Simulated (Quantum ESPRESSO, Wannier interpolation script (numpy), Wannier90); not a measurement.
# MnSe: anisotropy of the anomalous Hall effect, part 2 of 2

The moments of MnSe are set along different axes. Does the Hall vector follow them, and does its size change?

Quantum ESPRESSO and Wannier90; PBE with U = 4 eV on Mn, plane waves, spinors with spin–orbit coupling; Wannier interpolation.

So far. Step 7 (SCF on spinors, Quantum ESPRESSO): The run ends ferromagnetic, in the typed pattern.

The database entry behind the starting cell differs from later determinations by our own check (about 0.4 % short), so it need not match the best structure at ambient conditions.

### 8. Wannier90

Level of this step: PBE+U plane-wave DFT on spinors with spin-orbit coupling, PseudoDojo norm-conserving fully relativistic potentials; Wannier functions (Wannier90).

Wannier90 is run for this member, with no localisation steps.

Contents of w.win:

```
num_wann = 20
num_bands = 32
exclude_bands = 1-18
dis_win_max = 22.35
dis_froz_max = 14.9
dis_num_iter = 40
dis_conv_tol = 1e-7
dis_mix_ratio = 0.8
num_iter = 0
conv_tol = 1e-6
conv_window = 4
num_print_cycles = 50
guiding_centres = true
spinors = true
spn_formatted = true
write_u_matrices = true
begin projections
f=0.000000,0.000000,0.000000:s;d
f=0.500000,0.500000,0.500000:s;p
end projections
begin unit_cell_cart
ang
 0.00000000 2.72000000 2.72000000
 2.72000000 0.00000000 2.72000000
 2.72000000 2.72000000 0.00000000
end unit_cell_cart
begin atoms_frac
Mn 0.00000000 0.00000000 0.00000000
Se 0.50000000 0.50000000 0.50000000
end atoms_frac
mp_grid = 5 5 5
begin kpoints
 0.0000000000 0.0000000000 0.0000000000
 0.0000000000 0.0000000000 0.2000000000
 0.0000000000 0.0000000000 0.4000000000
 ... (the rest of the uniform mesh)
end kpoints
```

Command:

```console
OMP_NUM_THREADS=1 mpirun -n 4 wannier90.x w > wannier90.out
```

The program printed:

```text
[excerpt: banners, tables of k-points and intermediate centres left out]
                                    SYSTEM
                                    ------
                              Lattice Vectors (Ang)
                    a_1     0.000000   2.720000   2.720000
                    a_2     2.720000   0.000000   2.720000
                    a_3     2.720000   2.720000   0.000000
                   Unit Cell Volume:      40.24730  (Ang^3)
                        Reciprocal-Space Vectors (Ang^-1)
                    b_1    -1.154997   1.154997   1.154997
[...]
 All done: wannier90 exiting
```

Numbers from this step:

```
gauge-invariant spread : 27.37 Å²
diagonal spread        : 19.67 Å²
off-diagonal spread    : 12.37 Å²
total spread           : 59.41 Å²
```

Interpolated by postw90 (geninterp) along a path through the zone, the model misses the run's bands near the Fermi energy by 90 meV r.m.s. (352 meV at most).

### 9. Sums over the zone

The same sums are made on Wannier90's model.

Contents of berry.in:

```
seed = w
model = wannier90
reduce_mesh = true
fermi_energy = 11.67673
temperature = 100
threads = 4
moments = 2.640 2.640 2.640  0.048 0.048 0.048
meshes = 30 30 30  65 65 65  100 100 100
outer_window = -2.99 22.35
frozen_window = -2.99 14.9
broadening = 0.2
plane = -0.5 -0.0 -0.5  1 0 0  0 0 1
plane_points = 61
filled_bands = 13
```

Command:

```console
python berry.py berry.in
```

The program printed:

```text
Wannier interpolation of Berry-phase quantities

 bands 32, functions 20, k-points 125 (5 5 5), neighbours 8
 states in the outer window: 26 to 31; frozen: 17 to 20
 subspace: Omega_I = 27.3720 A^2 [...]; least singular value of the projections 1.00e-01; [...]; share on the trial orbitals 0.9525
 total spread 58.8039 A^2
   n      centre (A)                     spread (A^2)
   1   -0.5984   -0.5984    0.5984    24.6169
   2    0.0000    0.0000    0.1088     6.8065
   3    0.0000    0.0000    0.0000     0.6810
   4    0.0000    0.0000    0.0000     0.9166
   5    0.0000    0.0000    0.0000     0.7080
   6    0.0000    0.0000    0.0000     1.0267
[...]
sums are averaged over 12 operations of the point group (6 with time reversal)
 model ready after 1 s

 anomalous Hall conductivity at the Fermi level (S/cm)
   mesh            T = 0: yz          zx          xy    |  T: yz          zx          xy       seconds   points summed
   30   30   30         -0.1        -0.1        -0.1  |        -0.1        -0.1        -0.1       5.1     27000
   65   65   65          5.1         5.1         5.1  |         5.1         5.1         5.1       5.5     28875
  100  100  100          4.7         4.7         4.7  |         4.7         4.7         4.7      18.3     97625
 mesh 30 30 30: spin Hall z:xy x:yz y:zx       1.1       1.1       1.1; orbital    -159.7    -159.7    -159.7; Nernst   0.000   0.000   0.000
 mesh 65 65 65: spin Hall z:xy x:yz y:zx      -0.2      -0.2      -0.2; orbital    -159.8    -159.8    -159.8; Nernst  -0.001  -0.001  -0.001
 mesh 100 100 100: spin Hall z:xy x:yz y:zx      -0.1      -0.1      -0.1; orbital    -159.8    -159.8    -159.8; Nernst  -0.001  -0.001  -0.001
 largest part removed by the averaging on the shifted mesh 30 30 30 (noise of model and mesh): ahc 0, shc 1, ohc 0

 at the Fermi level, T = 100 K: states below 13.005, density of states 0.022 /eV a cell
 anomalous Nernst conductivity yz zx xy (A/(m K)):    -0.001    -0.001    -0.001
 plasma energies xx yy zz (eV):    0.910    0.910    0.910
 spin moment of the model (muB):    2.889    2.889    2.889
 orbital moment about the atoms (muB):   0.0062   0.0062   0.0062
 spin Hall conductivity ((hbar/e) S/cm); rows current, columns field
   x         0.0       -0.6        0.6
            -0.8       -0.3       -0.1
             0.8        0.1        0.3
   y         0.3        0.8        0.1
             0.6        0.0       -0.6
            -0.1       -0.8       -0.3
   z        -0.3       -0.1       -0.8
             0.1        0.3        0.8
            -0.6        0.6        0.0
 orbital (atom-centred) Hall conductivity ((hbar/e) S/cm); rows current, columns field
   x         0.0        0.0        0.0
             0.0        0.0     -159.8
             0.0      159.8        0.0
   y         0.0        0.0      159.8
             0.0        0.0        0.0
          -159.8        0.0        0.0
   z         0.0     -159.8        0.0
           159.8        0.0        0.0
             0.0        0.0        0.0
[...]
curvature map on 61 x 61 points: largest |Omega| x y z (A^2)        2.7        1.2        2.8

 hybrid Wannier centres of the lowest 13 bands of the model
   normal  place   least direct gap (eV)   Chern number
   b1      0.0          2.040                  0
   b1      0.5          2.238                  0
   b2      0.0          2.040                  0
   b2      0.5          2.238                  0
   b3      0.0          2.040                  0
   b3      0.5          2.238                  0

 done after 38 s
```

Elapsed: 38 s, on 4 threads; peak memory 0.24 GiB; 2.1 min of CPU time.

The model misses the run's bands near the Fermi energy by more than 50 meV r.m.s. or 400 meV, so its sums are not taken as properties.

Numbers from this step:

```yaml
least_singular_value_of_the_projections: 0.1002
miss_along_the_path_near_the_fermi_energy_r_m_s: 0.0898 eV
miss_along_the_path_near_the_fermi_energy_largest: 0.3524 eV
```

### 10. Summary of results

| Property | Result |
| --- | --- |
| comparison | none obtained |

**Reading.** Fewer than two runs gave values that stand (spin along (0.00, 0.00, 1.00): the model missed its limits and spin along (0.58, 0.58, 0.58): the model missed its limits), so the series gives no comparison.

[Logs and program files are shortened in this print: banners, set-up blocks, solver, clock and traceback lines can be left out without a mark of their own.]

[Logs are printed without paths, hosts, clocks, repeated set-up lines and the standing remarks that a program may print on its own settings, such as how far it seeks lower states.]

[Hosts, paths, dates, database ids (printed as entryN), source tags and the programs' standing remarks are cut or masked in the printed files.]

[Where a cell is said to come from a database of computed structures, the database is the Materials Project.]

[Lattice constants of own cells that a recipe calls measured were typed without a cited source.]

[This study's Quantum ESPRESSO runs used version 7.5.]
